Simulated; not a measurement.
**KNiF3 (Pm-3m): Hubbard U and Hund's J by constrained RPA**

How strongly is the local Coulomb interaction screened in KNiF3 (Pm-3m)?

Main program and level: unnamed code; non-magnetic LDA, then constrained RPA, plane waves, PAW.

The database entry behind the starting cell differs from later determinations by our own check (about 0.35 % short), so it need not match the best structure at ambient conditions.

### Step 1. Starting point

Symmetry: Pm-3m, No. 221, cubic system. Conventional cell: a = 4.000 Å, b = 4.000 Å, c = 4.000 Å, α = 90.00°, β = 90.00°, γ = 90.00°. K has 12 F at 2.83 Å nearest. Ni has 6 F at 2.00 Å nearest. Nearest to F lie 2 Ni at 2.00 Å and 4 K at 2.83 Å. Farther neighbours and most contacts between anions are not listed.

The cell and positions come from the Crystallography Open Database and are kept as given unless a step says otherwise. The program's search for lower electronic states was switched off, so nothing shows that the state found is the lowest. The default PAW set here is soft_2. Its files were made with PBE.

### Step 2. LDA bands and orbital weights

This step: DFT, LDA, plane waves, PAW.

input.yaml

```yaml
crystal:
  lattice:
    - [0.0, 0.0, -4.0]
    - [0.0, -4.0, 0.0]
    - [-4.0, 0.0, 0.0]
  atoms:
    - { symbol: K, position: [0.0, 0.0, 0.0] }
    - { symbol: Ni, position: [0.5, 0.5, 0.5] }
    - { symbol: F, position: [0.5, 0.5, 0.0] }
    - { symbol: F, position: [0.0, 0.5, 0.5] }
    - { symbol: F, position: [0.5, 0.0, 0.5] }
kpoints:
  mp_grid: { grid: [6, 6, 6] }
  band_path:
    path:
      - [[0.0, 0.0, 0.0], [0.0, 0.5, 0.0], [0.5, 0.5, 0.0], [0.0, 0.0, 0.0], [0.5, 0.5, 0.5], [0.0, 0.5, 0.0]]
      - [[0.5, 0.5, 0.5], [0.5, 0.5, 0.0]]
    npoints: 10
hamiltonian:
  xc: lda
scf:
  occupations: { method: gaussian, width: 0.08 }
  n_extra_bands: 19
  max_iter: 150
  lower_state_search: "off"
output:
  eigenvalues: true
  fatbands: true
  write_density: true
  write_potential: true
  elf: true
  volumetric_format: npy
```

Run with:

```
$ dft run input.yaml --threads 8 --pin off --max-ram 14745MiB --backend cpu --events-out ev --progress --plain --runs-dir out
```

Numbers of over 12 decimals in the logs are rounded to 6 here.

Log:

```text
scf.n_extra_bands = 19 over 24 filled bands (N_el = 48.0): the run solves 43 bands
Engine: dft, aarch64-unknown-linux-gnu
Pseudopotentials: kind: paw
Pseudopotential: K, paw, valence charge 9, recommended cutoff 420 eV (normal), K.paw
Pseudopotential: Ni, paw, valence charge 18, recommended cutoff 420 eV (normal), Ni.paw
Pseudopotential: F, paw, valence charge 7, recommended cutoff 420 eV (normal), F.paw
Functional definition: SPW92
  exchange = slater_x
  correlation = pw_c
Crystal: 5 atoms, lattice volume = 64.000 Å³
Basis set: ecut = 420 eV, 1237 PW (Γ)
Bands: 43, of which v1, the nominal top of the filled ones, is band 24 counted from 1 (23 counted from 0)
Symmetry: 48 space group operations
Space group: Pm-3m (ITA 221), of the structure as read, at distance tolerance 4.0e-5 Å
k-points: 20 of 216
Non-local potential: K, projectors of the file, l = 0: 3, l = 1: 2, l = 2: 2
Non-local potential: Ni, projectors of the file, l = 0: 3, l = 1: 2, l = 2: 3, l = 3: 1
Non-local potential: F, projectors of the file, l = 0: 2, l = 1: 2, l = 2: 1
PAW form: soft (Blöchl's): semilocal exchange-correlation on the pseudo side does not see the compensation charge
PAW frozen core: K, regenerated for the run's functional, and the local potential with it (the file was generated under x = pbe(κ = 0.804, μ = 0.219515), c = pbe(β = 0.066725))
PAW frozen core: Ni, regenerated for the run's functional, and the local potential with it (the file was generated under x = pbe(κ = 0.804, μ = 0.219515), c = pbe(β = 0.066725))
PAW frozen core: F, regenerated for the run's functional, and the local potential with it (the file was generated under x = pbe(κ = 0.804, μ = 0.219515), c = pbe(β = 0.066725))
PAW one-centre angular grid: K, 110 points (default); XC on 64 Gauss nodes
PAW one-centre angular grid: Ni, 590 points (default); XC on 64 Gauss nodes
PAW one-centre angular grid: F, 110 points (default); XC on 64 Gauss nodes
Initial density: superposition of atomic densities (neutral atoms: chi_scale 0, normalization atom), corrected by the library's trained network
Initial wavefunctions: pseudopotential atomic-orbital guess
Functional: x = slater, c = lda
SCF iter   1: F=—  HF=-9653.073629 eV  |F-HF|=—  |Δ(HF+E_count)|=         —  Δρ=2.22e-2  dr2=2.00e-1  ethr=1.77e-3  ⟨swp⟩=5.3  Hψ=3717  notcnv=0  defer=160
preconditioner: auto → LDOS  [insulator: Δε(μ)=0.105 eV  Ē_g=21.657 eV  σ=0.080 eV  W_gap=0.59  n_scr=18 (ndim 8)  ℏωp=29.4 eV  f_vac=0.061  D(μ)=1.77/eV (n_scr^D=18)  ε∞_Penn≈2.8  β→1.0]
SCF iter   2: F=—  HF=-9653.144417 eV  |F-HF|=—  |Δ(HF+E_count)|=   7.08e-2  Δρ=3.37e-2  dr2=3.77e-1  ethr=4.17e-4  ⟨swp⟩=2.2  Hψ=1645  notcnv=0  defer=240
SCF iter   3: F=—  HF=-9653.019072 eV  |F-HF|=—  |Δ(HF+E_count)|=   1.25e-1  Δρ=9.06e-3  dr2=2.62e-2  ethr=4.17e-4  ⟨swp⟩=2.1  Hψ=1112  notcnv=0  defer=240
SCF iter   4: F=—  HF=-9653.009394 eV  |F-HF|=—  |Δ(HF+E_count)|=   9.68e-3  Δρ=4.35e-4  dr2=7.35e-5  ethr=5.47e-5  ⟨swp⟩=2.0  Hψ=1106  notcnv=0  defer=240
SCF iter   5: F=—  HF=-9653.009358 eV  |F-HF|=—  |Δ(HF+E_count)|=   3.63e-5  Δρ=7.87e-5  dr2=2.20e-6  ethr=1.53e-7  ⟨swp⟩=2.0  Hψ=1238  notcnv=0  defer=239
SCF iter   6: F=—  HF=-9653.009357 eV  |F-HF|=—  |Δ(HF+E_count)|=   2.17e-7  Δρ=3.70e-5  dr2=6.77e-7  ethr=4.58e-9  ⟨swp⟩=2.3  Hψ=976  notcnv=0  defer=239
SCF iter   7: F=—  HF=-9653.009357 eV  |F-HF|=—  |Δ(HF+E_count)|=   1.16e-7  Δρ=1.56e-5  dr2=1.03e-7  ethr=1.41e-9  ⟨swp⟩=1.6  Hψ=649  notcnv=0  defer=239
SCF iter   8: F=-9653.009357 eV  HF=-9653.009357 eV  |F-HF|=8.53e-10  |Δ(HF+E_count)|=   2.08e-8  Δρ=2.33e-6  dr2=1.79e-9  ethr=2.08e-10  ⟨swp⟩=9.4  Hψ=4166  notcnv=0
SCF 1 converged in 8 iterations: F = -9653.009357 eV  dr2 = 1.79e-9
  greatest PAW one-centre occupation: 1.002 electrons in one spin orbital (limit 2), on the Ni atom at site 1 (counted from 0), in its partial waves of l = 1
NSCF: frozen V_eff on 62 k-points
SCF converged after 8 iterations
Free energy (F): -9653.009357 eV
Harris-Foulkes:  -9653.009357 eV  (|F-HF|=8.53e-10)
Internal energy: -9653.003718 eV  (E = F + TS)
E sigma→0 (E₀):  -9653.006538 eV
Entropy (-TS):   -0.005639 eV (-1.128 meV/atom)
Fermi energy:    6.484840 eV
--- Per-component energies (eV) ---
  E_band       = -629.065623
  E_kinetic    = 1145.497547
  E_local      = -7165.544569  (includes V_loc(G=0)·N_el)
  E_nonlocal   = 889.977380
  E_hartree    = 2918.191365
  E_xc         = -448.437989
  E_vxc        = -571.850592  (∫ρ·V_xc dr)
  E_paw        = -2871.836272  (= ΣΔE_a)
  E_vpaw       = -763.536932  (= ΣTr[D̂ρ^β])
  E_aug_tail   = 0.006521  (compensation charges beyond the density's cutoff)
  E_ewald      = -4121.889077
  E_core_change = 1.031376  (= ΣΔE_core)
  E_smearing   = -0.005639  (= −TS)
  E_closure    = -0.000000  (closes the sum)
  Σ components = -9653.009357   (vs F -9653.009357, Δ=0.00e0)
--- Band table (eV; the first three rows and the last of 20) ---
  k-point 0: bands = [... 20 lower, 5.3206, 5.3206, 5.3206, 5.6224, 5.6224, 9.7488, 13.2834, 13.2834, ... 15 higher]
  k-point 1: bands = [... 20 lower, 5.3250, 5.4793, 5.4793, 5.6232, 5.9463, 10.2561, 13.5190, 13.5545, ... 15 higher]
  k-point 2: bands = [... 20 lower, 5.3337, 5.6247, 5.7620, 5.7620, 6.4001, 11.5311, 13.8025, 14.0168, ... 15 higher]
  k-point 19: bands = [... 20 lower, 6.1675, 6.1675, 6.1675, 7.6731, 7.6731, 13.4860, 13.4860, 13.4860, ... 15 higher]
```

Elapsed: 1.3 s, on 8 threads of Arm Neoverse V2, shared host; peak memory 0.43 GiB.

In the SCF lines HF is the Harris–Foulkes energy and dr2 the Hartree energy of the density residual, in eV; the loop may stop once dr2 is under the threshold and the program's other checks hold. Hψ counts applications of the Hamiltonian.

Electronic bands along the path, in eV, zero at the Fermi level:

```tsv
point	band 21	band 22	band 23	band 24	band 25	band 26	band 27	band 28
Γ	-1.16	-1.16	-1.16	-0.86	-0.86	3.26	6.80	6.80
halfway	-1.16	-0.86	-0.86	-0.86	-0.29	4.35	7.28	7.28
X	-1.15	-0.86	-0.59	-0.59	0.09	6.38	6.61	7.80
halfway	-0.85	-0.59	-0.57	-0.48	0.62	6.75	7.28	8.34
M	-0.59	-0.59	-0.49	-0.34	1.19	7.26	8.34	8.94
halfway	-0.87	-0.84	-0.69	-0.60	0.17	5.16	7.62	7.93
Γ	-1.16	-1.16	-1.16	-0.86	-0.86	3.26	6.80	6.80
halfway	-0.69	-0.66	-0.66	0.16	0.16	5.72	8.08	8.08
R	-0.32	-0.32	-0.32	1.19	1.19	7.00	7.00	7.00
halfway	-0.67	-0.48	-0.46	0.15	0.75	6.90	7.50	8.26
X	-1.15	-0.86	-0.59	-0.59	0.09	6.38	6.61	7.80
jump to R	-0.32	-0.32	-0.32	1.19	1.19	7.00	7.00	7.00
halfway	-0.46	-0.46	-0.33	0.40	1.19	7.15	7.70	7.70
M	-0.59	-0.59	-0.49	-0.34	1.19	7.26	8.34	8.94
```

Of the projections kept (Ni 3d, F 2p), the largest for each band there; the rest of the weight can lie on other orbitals:

```tsv
point	band 21	band 22	band 23	band 24	band 25	band 26	band 27	band 28
Γ	Ni 3d 0.99	Ni 3d 0.99	Ni 3d 0.99	Ni 3d 0.97	Ni 3d 0.97	-	-	-
X	Ni 3d 1.00	Ni 3d 0.97	Ni 3d 0.88	Ni 3d 0.88	Ni 3d 0.79	F 2p 0.12	F 2p 0.09	F 2p 0.01
M	Ni 3d 0.88	Ni 3d 0.88	Ni 3d 0.89	Ni 3d 0.87	Ni 3d 0.69	F 2p 0.13	F 2p 0.03	F 2p 0.01
Γ	Ni 3d 0.99	Ni 3d 0.99	Ni 3d 0.99	Ni 3d 0.97	Ni 3d 0.97	-	-	-
R	Ni 3d 0.86	Ni 3d 0.86	Ni 3d 0.86	Ni 3d 0.69	Ni 3d 0.69	-	-	-
X	Ni 3d 1.00	Ni 3d 0.97	Ni 3d 0.88	Ni 3d 0.88	Ni 3d 0.79	F 2p 0.12	F 2p 0.09	F 2p 0.01
```

Electrostatic potential energy in the ac plane at fractional y = 0.500, with atoms of Ni and F within 0.2 Å of it. With pseudopotentials it is smooth inside the atoms' cores, unlike the true potential.

Ten even steps from '_' (-57 eV) to '@' (11 eV), each cell a mean:
```
@@@@@@@@@@**--::--##@@@@@@@@
@@@@@@@@@@%%++==**@@@@@@@@@@
@@@@@@@@@@@@%%%%@@@@@@@@@@@@
@@@@@@@@@@%%####%%@@@@@@@@@@
**##@@@@%%**==--==##@@@@@@##
--==##@@##--____..==%%@@**--
::::**%%**..______--##%%==::
::--##@@##::______==##%%++--
++**@@@@%%++::..--**%%@@%%**
@@@@@@@@@@%%##**##%%@@@@@@@@
@@@@@@@@@@@@@@%%@@@@@@@@@@@@
@@@@@@@@@@@@##**##@@@@@@@@@@
@@@@@@@@@@**--::==##@@@@@@@@
@@@@@@@@@@++::::--**@@@@@@@@
```
Columns run along a (4.0 Å; values clipped at the 3rd and 97th percentile), rows up along c (4.0 Å). Atoms in or near the plane, at fractional coordinates: Ni at (0.50, 0.50), F at (0.50, 0.00), F at (0.00, 0.50).

ELF in the ac plane at fractional y = 0.500, with atoms of Ni and F within 0.2 Å of it. It is the smooth field of the valence electrons, not physical close to the nuclei.

Values, 14 rows by 14 columns, each cell a mean:
```
0.01 0.01 0.06 0.31 0.66 0.80 0.72 0.63 0.76 0.78 0.57 0.21 0.03 0.01
0.03 0.02 0.03 0.14 0.44 0.70 0.76 0.76 0.76 0.63 0.34 0.09 0.02 0.03
0.27 0.18 0.06 0.05 0.14 0.30 0.41 0.45 0.39 0.25 0.10 0.04 0.09 0.21
0.64 0.53 0.25 0.08 0.07 0.11 0.11 0.11 0.11 0.10 0.07 0.10 0.34 0.57
0.81 0.76 0.51 0.17 0.11 0.20 0.22 0.21 0.22 0.17 0.10 0.25 0.63 0.78
0.71 0.76 0.68 0.27 0.13 0.29 0.44 0.50 0.42 0.22 0.11 0.39 0.76 0.76
0.48 0.67 0.72 0.31 0.12 0.29 0.55 0.68 0.50 0.21 0.11 0.45 0.76 0.63
0.65 0.74 0.70 0.28 0.13 0.29 0.48 0.55 0.44 0.22 0.11 0.41 0.76 0.72
0.81 0.79 0.59 0.20 0.12 0.24 0.29 0.29 0.29 0.20 0.11 0.30 0.70 0.80
0.71 0.62 0.32 0.10 0.08 0.12 0.13 0.12 0.13 0.11 0.07 0.14 0.44 0.66
0.38 0.27 0.09 0.05 0.10 0.20 0.28 0.31 0.27 0.17 0.08 0.05 0.14 0.31
0.08 0.05 0.03 0.09 0.32 0.59 0.70 0.72 0.68 0.51 0.25 0.06 0.03 0.06
0.01 0.01 0.05 0.27 0.62 0.79 0.74 0.67 0.76 0.76 0.53 0.18 0.02 0.01
0.01 0.01 0.08 0.38 0.71 0.81 0.65 0.48 0.71 0.81 0.64 0.27 0.03 0.01
```
Columns run along a (4.0 Å), rows up along c (4.0 Å). Atoms in or near the plane, at fractional coordinates: Ni at (0.50, 0.50), F at (0.50, 0.00), F at (0.00, 0.50).

### Step 3. Constrained RPA: Ni d, bands v4 to c1, 6×6×6 mesh, medium accuracy

Constrained RPA screens the interaction with every transition except those inside the target bands, which a later many-body model would treat itself.

This step: constrained RPA on LDA, plane waves, PAW.

input.yaml, the sections that differ from step 2:

```yaml
kpoints:
  mp_grid: { grid: [6, 6, 6] }
output:
  crpa:
    kmesh: [6, 6, 6]
    target_bands: [v4, c1]
    projections: [{ species: Ni, l: d, shell: 3 }]
  local_orbitals:
    kmesh: [6, 6, 6]
    orbitals: [{ species: Ni, l: d, shell: 3 }]
    window: { bands: [v4, c1] }
    seedname: lo
# crystal, hamiltonian, scf: as in step 2
```

Log:

```text
[...]
Crystal: 5 atoms, lattice volume = 64.000 Å³
Basis set: ecut = 420 eV, 1237 PW (Γ)
Bands: 43, of which v1, the nominal top of the filled ones, is band 24 counted from 1 (23 counted from 0)
Symmetry: 48 space group operations
[...]
k-points: 20 of 216
[...]
SCF iter   1: F=—  HF=-9653.073628 eV  |F-HF|=—  |Δ(HF+E_count)|=         —  Δρ=2.22e-2  dr2=2.00e-1  ethr=1.77e-3  ⟨swp⟩=5.3  Hψ=3717  notcnv=0  defer=160
[...]
SCF iter   8: F=-9653.009357 eV  HF=-9653.009357 eV  |F-HF|=8.71e-10  |Δ(HF+E_count)|=   2.08e-8  Δρ=2.34e-6  dr2=1.82e-9  ethr=2.08e-10  ⟨swp⟩=9.2  Hψ=4124  notcnv=0
SCF 1 converged in 8 iterations: F = -9653.009357 eV  dr2 = 1.82e-9
[...]
NSCF: frozen V_eff on 23 k-points
[...]
cRPA screening: q 1/216
cRPA screening: q 2/216
cRPA screening: q 8/216 (q-point 3)
cRPA screening: q 14/216 (q-point 4)
cRPA screening: q 17/216 (q-point 8)
cRPA screening: q 29/216 (q-point 9)
cRPA screening: q 53/216 (q-point 10)
cRPA screening: q 65/216 (q-point 15)
cRPA screening: q 77/216 (q-point 16)
cRPA screening: q 89/216 (q-point 22)
cRPA screening: q 92/216 (q-point 44)
cRPA screening: q 100/216 (q-point 45)
cRPA screening: q 124/216 (q-point 46)
cRPA screening: q 136/216 (q-point 51)
cRPA screening: q 160/216 (q-point 52)
cRPA screening: q 184/216 (q-point 58)
cRPA screening: q 190/216 (q-point 87)
cRPA screening: q 198/216 (q-point 88)
cRPA screening: q 210/216 (q-point 94)
cRPA screening: q 216/216 (q-point 130)
SCF converged after 8 iterations
Free energy (F): -9653.009357 eV
[...]
Internal energy: -9653.003718 eV  (E = F + TS)
E sigma→0 (E₀):  -9653.006538 eV
Entropy (-TS):   -0.005639 eV (-1.128 meV/atom)
Fermi energy:    6.484841 eV
[...]
--- Band table (eV; the first three rows and the last of 20) ---
  k-point 0: bands = [... 20 lower, 5.3206, 5.3206, 5.3206, 5.6224, 5.6224, 9.7488, 13.2834, 13.2834, ... 15 higher]
  k-point 1: bands = [... 20 lower, 5.3250, 5.4793, 5.4793, 5.6232, 5.9463, 10.2561, 13.5190, 13.5545, ... 15 higher]
  k-point 2: bands = [... 20 lower, 5.3337, 5.6247, 5.7620, 5.7620, 6.4001, 11.5311, 13.8025, 14.0168, ... 15 higher]
  k-point 19: bands = [... 20 lower, 6.1675, 6.1675, 6.1675, 7.6731, 7.6731, 13.4860, 13.4860, 13.4860, ... 15 higher]
--- cRPA (band scheme, projected local orbitals): target bands 21..25 (1-based), 5 Wannier function(s), 6×6×6 mesh, 50 bands' worth read of 55 solved, ecut_chi 136.0 eV, v(q+G=0) probe_charge, pair densities all_electron ---
  bands read: the sum over 50 bands ends inside a degenerate multiplet in 1 slot, whose members it reads at an even weight; the widest, k=129: bands 49 to 51 (counted from 1) at 2/3 each
  χ-basis size per q: N_G = 208..251
  window electrons = 8.0000, filled by tetrahedron_uncorrected; constrained ε̄⁻¹(q = 0, 0) head = 0.427026; min gauge Gram eig = 0.6851
  Kanamori averages over each shell's own Wannier functions (sites counted from 0, functions from 1):
    Site 1, 3D, 5 of 5 d orbitals (Wannier functions 1, 2, 3, 4, 5; wannier90's mr 1, 2, 3, 4, 5):
      screened: U = 8.1674 eV, U' = 6.8686 eV, J = 0.6488 eV
      screened d-shell averages: U_bar = F0 = 7.1284 eV, J_bar = 0.9085 eV
      screened, to within: U = 2.7e-2 eV, U' = 2.7e-2 eV, J = 1.1e-3 eV
      screened d-shell averages, to within: U_bar = 2.5e-2 eV, J_bar = 1.5e-3 eV
      bare: V = 23.2446 eV, V' = 21.6365 eV, J = 0.7815 eV
      bare d-shell averages: V_bar = F0 = 21.9581 eV, J_bar = 1.1031 eV
  Hermiticity witness max|P − P†| over intra, direct and exchange elements: 1.07e-14 eV (screened), 1.07e-14 eV (bare)
  Reality witness max|Im| over intra, direct and exchange elements: 1.35e-18 eV (screened), 3.47e-18 eV (bare)
```

The job ended after 2.8 min (8 threads; peak memory 0.89 GiB; 21 min of CPU time).

Numbers from this step:

```
U                                                 : 8.167 eV
U prime (inter-orbital)                           : 6.869 eV
J                                                 : 0.6488 eV
bare V                                            : 23.24 eV
bare J                                            : 0.7815 eV
stated bound on U                                 : 0.02640 eV
U over bare V                                     : 0.3514
electrons in the window                           : 8.000
head of the constrained inverse dielectric matrix : 0.4270
least eigenvalue of the projection's overlap      : 0.6851
target functions                                  : 5
bands in the sums                                 : 50
r.m.s. miss of the model bands                    : 5.53e-4 eV
width of the target bands                         : 2.353 eV
weight of the projected orbitals in the window    : 0.8720
```

On the Ni d shell, screening brings the on-site interaction from 23.2 eV down to U = 8.17 eV.

Kanamori averages over each shell's functions. Crpa shells, by row:

```tsv
site	element	shell	orbitals	U (eV)	U' (eV)	J (eV)	bare V (eV)	bare V' (eV)	bare J (eV)	bound on U (eV)
2	Ni	3D	5	8.167	6.869	0.6488	23.24	21.64	0.7815	0.0264
```

Density-density elements U_iijj, eV. U matrix, by row:

```tsv
orbital	Ni2 dz2	Ni2 dxz	Ni2 dyz	Ni2 dx2-y2	Ni2 dxy
Ni2 dz2	7.853	7.081	7.081	6.355	6.557
Ni2 dxz	7.081	8.377	6.964	6.732	6.964
Ni2 dyz	7.081	6.964	8.377	6.732	6.964
Ni2 dx2-y2	6.355	6.732	6.732	7.853	7.256
Ni2 dxy	6.557	6.964	6.964	7.256	8.377
```

Exchange elements U_ijji, eV. J matrix, by row:

```tsv
orbital	Ni2 dz2	Ni2 dxz	Ni2 dyz	Ni2 dx2-y2	Ni2 dxy
Ni2 dz2	-	0.512	0.512	0.749	0.777
Ni2 dxz	0.512	-	0.713	0.688	0.713
Ni2 dyz	0.512	0.713	-	0.688	0.713
Ni2 dx2-y2	0.749	0.688	0.688	-	0.423
Ni2 dxy	0.777	0.713	0.713	0.423	-
```

Projected local orbitals of the target window. The electronic bands at the labelled points (eV, zero at the Fermi level; # counts the bands kept):

```tsv
point	#1	#2	#3	#4	#5
Γ	-1.16	-1.16	-1.16	-0.86	-0.86
halfway	-1.16	-0.86	-0.86	-0.86	-0.29
X	-1.15	-0.86	-0.59	-0.59	0.09
halfway	-0.85	-0.59	-0.57	-0.48	0.62
M	-0.59	-0.59	-0.49	-0.34	1.19
halfway	-0.87	-0.84	-0.69	-0.60	0.18
Γ	-1.16	-1.16	-1.16	-0.86	-0.86
halfway	-0.69	-0.66	-0.66	0.17	0.17
R	-0.32	-0.32	-0.32	1.19	1.19
halfway	-0.67	-0.48	-0.46	0.15	0.75
X	-1.15	-0.86	-0.59	-0.59	0.09
jump to R	-0.32	-0.32	-0.32	1.19	1.19
halfway	-0.46	-0.46	-0.33	0.40	1.19
M	-0.59	-0.59	-0.49	-0.34	1.19
```

The same for Kohn-Sham, solved directly:

```tsv
point	#1	#2	#3	#4	#5
Γ	-1.16	-1.16	-1.16	-0.86	-0.86
X	-1.15	-0.86	-0.59	-0.59	0.09
M	-0.59	-0.59	-0.49	-0.34	1.19
Γ	-1.16	-1.16	-1.16	-0.86	-0.86
R	-0.32	-0.32	-0.32	1.19	1.19
X	-1.15	-0.86	-0.59	-0.59	0.09
R	-0.32	-0.32	-0.32	1.19	1.19
M	-0.59	-0.59	-0.49	-0.34	1.19
```

The first set of electronic bands as a text plot (rows in eV):

```
    1.1 |              **                    *****        *******
    1.0 |             *                           *
    0.9 |            *   *                  *    * *
    0.8 |           *                                      *
    0.7 |                 *                *      * *
    0.6 |                                                   *
    0.6 |                                            *
    0.5 |          *       **            **        *
    0.4 |                                             *      *
    0.3 |         *                                    *
    0.2 |                    *          *           *   *
    0.1 |      ***                                       *
    0.0 |     *
   -0.1 |    *                *        *             *        *
   -0.2 |
   -0.3 |   *         ***                   *******       *******
   -0.4 |           **   **    *     **    **     *** *    ***  *
   -0.5 |         ***********            **        *****      **
   -0.6 |  *   *********** **** *   *   *           *  ***      *
   -0.7 | *   *   * **    **** *        *
   -0.8 |*********         **** ****   *             *  **
   -0.9 |          *          **     **               *
   -1.0 |  *      *            **   *                  *
   -1.1 |*********              ****                    **
         Γ      X      M          Γ            R        X|R     M
```

Onsite levels, by row:

```tsv
orbital	level less Fermi level (eV)
Ni2 dz2	0.0926
Ni2 dxz	-0.6664
Ni2 dyz	-0.6664
Ni2 dx2-y2	0.0926
Ni2 dxy	-0.6664
```

Largest distinct elements between sites. Hoppings, by row:

```tsv
from	to	cell	distance (Å)	t (eV)
Ni2 dz2	Ni2 dz2	-1 0 0	4	-0.3371
Ni2 dx2-y2	Ni2 dx2-y2	0 0 1	4	-0.2534
Ni2 dz2	Ni2 dx2-y2	0 0 1	4	0.145
Ni2 dxy	Ni2 dxy	0 -1 0	4	-0.0997
Ni2 dz2	Ni2 dz2	0 0 1	4	-0.086
Ni2 dx2-y2	Ni2 dx2-y2	0 -1 1	5.657	0.0342
Ni2 dz2	Ni2 dz2	-1 0 1	5.657	0.0227
Ni2 dz2	Ni2 dz2	-2 0 0	8	-0.0226
Ni2 dx2-y2	Ni2 dz2	1 0 -1	5.657	-0.02
Ni2 dxy	Ni2 dxy	0 -1 1	5.657	-0.0185
Ni2 dx2-y2	Ni2 dx2-y2	0 0 -2	8	-0.017
Ni2 dz2	Ni2 dz2	0 -1 1	5.657	-0.012
```

(Part 1 of 2 ends here.)

[Paths, hosts, dates, memory and timing lines, banners, echoed tables and standing remarks are left out of the program output.]

[Logs are printed without paths, hosts, clocks, repeated set-up lines and the standing remarks that a program may print on its own settings, such as how far it seeks lower states.]

[Runs of the session that timed out or met a known fault of the program may be left out.]

[Hosts, paths, dates, database ids (printed as entryN), source tags and the programs' standing remarks are cut or masked in the printed files.]
